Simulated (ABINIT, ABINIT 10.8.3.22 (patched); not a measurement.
# A GW chain in ABINIT: TaAgO3 (Pm-3m)

Wanted: ground state, empty states, screening and self-energy for TaAgO3 (Pm-3m).

Program: ABINIT 10.8.3.22 (patched build). Level of theory: PBEsol and many-body steps on it, plane waves. Results are calculated unless marked as measured.

### 1. Starting point

Symmetry: Pm-3m, No. 221, cubic system. The conventional cell has a = 3.999 Å, b = 3.999 Å, c = 3.999 Å, α = 90.00°, β = 90.00°, γ = 90.00°. Nearest to Ta lie 6 O at 2.00 Å. Nearest to Ag lie 12 O at 2.83 Å. O has 2 Ta at 2.00 Å nearest. Farther neighbours and most contacts between anions are not listed.

The cell and positions are those that the Materials Project relaxed with its own functionals (PBE, PBE+U or r2SCAN), kept fixed. Spin-orbit coupling is left out unless a step names it.

### 2. Ground state

This step: ABINIT 10.8.3.22 (patched build); DFT, PBEsol, plane waves, norm-conserving pseudopotentials.

The ground-state density comes first.

Contents of run.abi:

```
acell 3*1.0 Angstrom
rprim 
  3.999370000000 0.000000000000 0.000000000000
  0.000000000000 3.999370000000 0.000000000000
  0.000000000000 0.000000000000 3.999370000000
ntypat 3
znucl 73 47 8
natom 5
typat 1 2 3 3 3
xred 
  0.000000000000 0.000000000000 0.000000000000
  0.500000000000 0.500000000000 0.500000000000
  0.000000000000 0.000000000000 0.500000000000
  0.000000000000 0.500000000000 0.000000000000
  0.500000000000 0.000000000000 0.000000000000
pp_dirpath "pseudos"
pseudos "Ta.upf, Ag.upf, O.upf"
ecut 37
ngkpt 6 6 6
nshiftk 1
shiftk 0 0 0
kptopt 1
chksymbreak 0
nband 31
occopt 1
tolvrs 1e-10
nstep 60
prtwf 0
optforces 0
optstress 0
indata_prefix "in"
outdata_prefix "out"
tmpdata_prefix "tmp"
```

On the command line:

```bash
$ abinit run.abi > log
```

Numbers of over 12 decimals in the logs are rounded to 6 here.

The log of the run:

```text
.Version 10.8.3.22 of ABINIT. v10.8.2 released Aug 2026.

 Symmetries : space group Pm -3 m (#221); Bravais cP (primitive cubic)
================================================================================
 Values of the parameters that define the memory need of the present run
     intxc =       0    ionmov =       0      iscf =       7    lmnmax =       8
     lnmax =       8     mgfft =      45  mpssoang =       4    mqgrid =    3001
     natom =       5  nloc_mem =       1    nspden =       1   nspinor =       1
    nsppol =       1      nsym =      48    n1xccc =    2501    ntypat =       3
    occopt =       1   xclevel =       2
-    mband =          31        mffmem =           1         mkmem =          20
       mpw =        4661          nfft =       91125          nkpt =          20
================================================================================
  Rough estimation (10% accuracy) of disk space for files :
================================================================================

--------------------------------------------------------------------------------
------------- Echo of variables that govern the present computation ------------
--------------------------------------------------------------------------------
 -outvars: echo values of preprocessed input variables --------
            acell      1.8897261259E+00  1.8897261259E+00  1.8897261259E+00 Bohr

      chksymbreak           0
             ecut      3.70000000E+01 Hartree
-          fftalg         112

              ixc     -116133
              kpt      0.00000000E+00  0.00000000E+00  0.00000000E+00
                       1.66666667E-01  0.00000000E+00  0.00000000E+00
                       3.33333333E-01  0.00000000E+00  0.00000000E+00
                       5.00000000E-01  0.00000000E+00  0.00000000E+00
                       1.66666667E-01  1.66666667E-01  0.00000000E+00
                       3.33333333E-01  1.66666667E-01  0.00000000E+00
                       5.00000000E-01  1.66666667E-01  0.00000000E+00
                       3.33333333E-01  3.33333333E-01  0.00000000E+00
                       5.00000000E-01  3.33333333E-01  0.00000000E+00
   [... 9 further rows ...]
                       5.00000000E-01  5.00000000E-01  3.33333333E-01
                       5.00000000E-01  5.00000000E-01  5.00000000E-01
         kptrlatt        6    0    0      0    6    0      0    0    6
          kptrlen      4.53462839E+01
P           mkmem          20
            natom           5
            nband          31
            ngfft          45      45      45
             nkpt          20
            nstep          60
             nsym          48
           ntypat           3
              occ      2.000000  2.000000  2.000000  2.000000  2.000000  2.000000
                       2.000000  2.000000  2.000000  2.000000  2.000000  2.000000
                       2.000000  2.000000  2.000000  2.000000  2.000000  2.000000
                       2.000000  2.000000  2.000000  2.000000  2.000000  2.000000
                       2.000000  0.000000  0.000000  0.000000  0.000000  0.000000
                       0.000000
        optforces           0
        optstress           0
            prtwf           0
            rprim      3.9993700000E+00  0.0000000000E+00  0.0000000000E+00
[...]
spgroup         221

           tolvrs      1.00000000E-10

             xred      0.0000000000E+00  0.0000000000E+00  0.0000000000E+00
[...]
znucl       73.00000   47.00000    8.00000

================================================================================

 chkinp: Checking input parameters for consistency.

================================================================================
== DATASET  1 ==================================================================
-   mpi_nproc: 1, omp_nthreads: -1 (-1 if OMP is not activated)

--- !DatasetInfo
iteration_state: {dtset: 1, }
dimensions: {natom: 5, nkpt: 20, mband: 31, nsppol: 1, nspinor: 1, nspden: 1, mpw: 4661, }
cutoff_energies: {ecut:  37.0, pawecutdg:  -1.0, }
electrons: {nelect:   5.00000000E+01, charge:   0.00000000E+00, occopt:   1.00000000E+00, tsmear:   1.00000000E-02, }

 Real(R)+Recip(G) space primitive vectors, cartesian coordinates (Bohr,Bohr^-1):
 R(1)=  7.5577140  0.0000000  0.0000000  G(1)=  0.1323151  0.0000000  0.0000000
 R(2)=  0.0000000  7.5577140  0.0000000  G(2)=  0.0000000  0.1323151  0.0000000
 R(3)=  0.0000000  0.0000000  7.5577140  G(3)=  0.0000000  0.0000000  0.1323151
 Unit cell volume ucvol=  4.3168937E+02 bohr^3
 Angles (23,13,12)=  9.00000000E+01  9.00000000E+01  9.00000000E+01 degrees

 getcut: wavevector=  0.0000  0.0000  0.0000  ngfft=  45  45  45
         ecut(hartree)=     37.000   => boxcut(ratio)=   2.12616

--- Pseudopotential description ------------------------------------------------
- Ta Generated using ONCVPSP code by D. R. Hamann
- 73.00000  13.00000  180301                  znucl, zion, pspdat
12 -116133 3 -1 1432                          pspcod,pspxc,lmax,lloc,mmax
     nproj     2     2     2     2
  pspatm : epsatm=   21.70780620
         --- l  ekb(1:nproj) -->
[...]
pspatm: atomic psp has been read  and splines computed

- Ag Generated using ONCVPSP code by D. R. Hamann
- 47.00000  19.00000  180301                  znucl, zion, pspdat
12 -116133 2 -1 1538                          pspcod,pspxc,lmax,lloc,mmax
     nproj     2     2     2     0
  pspatm : epsatm=   27.64581140
         --- l  ekb(1:nproj) -->
[...]
pspatm: atomic psp has been read  and splines computed

- O Generated using ONCVPSP code by D. R. Hamann
-  8.00000   6.00000  180301                  znucl, zion, pspdat
12 -116133 2 -1 936                           pspcod,pspxc,lmax,lloc,mmax
     nproj     2     2     1     0
  pspatm : epsatm=    6.22910120
         --- l  ekb(1:nproj) -->
[...]
2   -1.335834
 pspatm: atomic psp has been read  and splines computed

   3.40204606E+03                                ecore*ucvol(ha*bohr**3)
--------------------------------------------------------------------------------

_setup2: Arith. and geom. avg. npw (full set) are    4641.079    4641.064

================================================================================

--- !BeginCycle
iteration_state: {dtset: 1, }
solver: {iscf: 7, nstep: 60, nline: 4, wfoptalg: 0, }
tolerances: {tolvrs: 1.00E-10, }

     iter   Etot(hartree)      deltaE(h)  residm     vres2
 ETOT  1  -268.61905740041    -2.686E+02 2.208E-01 2.588E+03
 ETOT  2  -267.85341323073     7.656E-01 3.287E-02 5.525E+03
 ETOT  3  -269.49959120441    -1.646E+00 5.707E-02 2.772E+02
 ETOT  4  -269.54545780236    -4.587E-02 2.595E-02 7.358E+01
 ETOT  5  -269.54838207119    -2.924E-03 8.603E-04 3.926E+01
 ETOT  6  -269.55510573526    -6.724E-03 2.737E-02 9.143E-01
 ETOT  7  -269.55532965111    -2.239E-04 5.831E-03 1.847E-01
 ETOT  8  -269.55536541630    -3.577E-05 6.861E-04 7.071E-03
 ETOT  9  -269.55536677969    -1.363E-06 1.454E-04 1.465E-04
 ETOT 10  -269.55536679470    -1.501E-08 3.785E-05 1.693E-07
 ETOT 11  -269.55536679477    -6.810E-11 3.522E-05 2.294E-09
 ETOT 12  -269.55536679476     1.819E-12 3.696E-05 2.756E-10
 ETOT 13  -269.55536679475     1.035E-11 3.340E-05 9.690E-12

 At SCF step   13       vres2   =  9.69E-12 < tolvrs=  1.00E-10 =>converged.

--- !ResultsGS
iteration_state: {dtset: 1, }
comment   : Summary of ground state results
lattice_vectors:
- [  7.5577140,   0.0000000,   0.0000000, ]
- [  0.0000000,   7.5577140,   0.0000000, ]
- [  0.0000000,   0.0000000,   7.5577140, ]
lattice_lengths: [   7.55771,    7.55771,    7.55771, ]
lattice_angles: [ 90.000,  90.000,  90.000, ] # degrees, (23, 13, 12)
lattice_volume:   4.3168937E+02
convergence: {deltae:  1.035E-11, res2:  9.690E-12, residm:  3.340E-05, diffor:  0.000E+00, }
etotal    :  -2.69555367E+02
entropy   :   0.00000000E+00
fermie    :   2.22611329E-01
cartesian_stress_tensor: null
pressure_GPa: null
xred      :
- [  0.0000E+00,   0.0000E+00,   0.0000E+00, Ta]
- [  5.0000E-01,   5.0000E-01,   5.0000E-01, Ag]
- [  0.0000E+00,   0.0000E+00,   5.0000E-01,  O]
- [  0.0000E+00,   5.0000E-01,   0.0000E+00,  O]
- [  5.0000E-01,   0.0000E+00,   0.0000E+00,  O]
cartesian_forces: null
force_length_stats: {min: null, max: null, mean: null, }

 Integrated electronic density in atomic spheres:
 ------------------------------------------------
 Atom  Sphere_radius  Integrated_density
[...]
================================================================================

 ----iterations are completed or convergence reached----

 Mean square residual over all n,k,spin=   84.190E-09; max=  33.401E-06
 reduced coordinates (array xred) for    5 atoms
       0.000000000000      0.000000000000      0.000000000000
       0.500000000000      0.500000000000      0.500000000000
       0.000000000000      0.000000000000      0.500000000000
       0.000000000000      0.500000000000      0.000000000000
       0.500000000000      0.000000000000      0.000000000000
 rms dE/dt=  0.0000E+00; max dE/dt=  0.0000E+00; dE/dt below (all hartree)
    1       0.000000000000      0.000000000000      0.000000000000
    2       0.000000000000      0.000000000000      0.000000000000
    3       0.000000000000      0.000000000000      0.000000000000
    4       0.000000000000      0.000000000000      0.000000000000
    5       0.000000000000      0.000000000000      0.000000000000

 cartesian coordinates (angstrom) at end:
    1      0.000000     0.000000     0.000000
    2      1.999685     1.999685     1.999685
    3      0.000000     0.000000     1.999685
    4      0.000000     1.999685     0.000000
    5      1.999685     0.000000     0.000000
 length scales=  1.889726125908  1.889726125908  1.889726125908 bohr
              =  1.000000000000  1.000000000000  1.000000000000 angstroms
 prteigrs : about to open file out_EIG
 Fermi (or HOMO) energy (hartree) =   0.22261   Average Vxc (hartree)=  -0.43593
 Eigenvalues (hartree) for nkpt=  20  k points:
 kpt#   1, nband= 31, wtk=  0.00463, kpt=  0.0000  0.0000  0.0000 (reduced coord)
  -3.04547   -2.27319   -1.70627   -1.70627   -1.70627   -1.04132   -1.04132   -1.04132
  -0.43258   -0.40214   -0.40214    0.10850    0.10850    0.10850    0.16158    0.16158
   0.16477    0.16477    0.16477    0.17232    0.17232    0.17232    0.18141    0.18141
   0.18141    0.28096    0.30187    0.30187    0.30187    0.45683    0.45683
 prteigrs : prtvol=0 or 1, do not print more k-points.

--- !EnergyTerms
iteration_state     : {dtset: 1, }
comment             : Components of total free energy in Hartree
kinetic             :  1.03149105955940E+02
hartree             :  6.14443733492556E+01
xc                  : -4.99903136013554E+01
Ewald energy        : -1.83621520141871E+02
psp_core            :  7.88077327802366E+00
local_psp           : -2.03059143324089E+02
non_local_psp       : -5.35864231065620E+00
total_energy        : -2.69555366794753E+02
total_energy_eV     : -7.33497520052911E+03
band_energy         : -2.57306012290777E+01

== END DATASET(S) ==============================================================
================================================================================

 -outvars: echo values of variables after computation  --------
           etotal     -2.6955536679E+02
            nband          31
             nkpt          20
          spgroup         221
 [... the other variables as echoed above ...]

 Calculation completed.
```

It took 2.4 min on 1 MPI rank of Arm Neoverse V1, shared host; peak memory 0.12 GiB.

Numbers from this step:

- total energy: -7334.9752 eV
- gap: 1.588 eV
- k of the valence top: 0.5, 0.5, 0
- k of the conduction bottom: 0, 0, 0
- least direct gap: 2.171 eV

The gap is indirect, with the least direct gap 0.58 eV higher.

(Part 1 of 3 ends here.)

[Paths, hosts, dates, memory and timing lines, banners, echoed tables and standing remarks are left out of the program output.]

[Logs are printed without paths, hosts, clocks, repeated set-up lines and the standing remarks that a program may print on its own settings, such as how far it seeks lower states.]

[Runs of the session that timed out or met a known fault of the program may be left out.]

[Hosts, paths, dates, database ids (printed as entryN), source tags and the programs' standing remarks are cut or masked in the printed files.]

[G0W0 gaps are taken among the corrected bands and points alone; a level outside them can change the order at an edge.]

[Where the unnamed code stands beside ABINIT at settings called matched, ABINIT's density can come from a denser mesh and the files from another edition; pairs whose starting gaps differed by over 0.03 eV were left out, so agreement reads better than it is.]
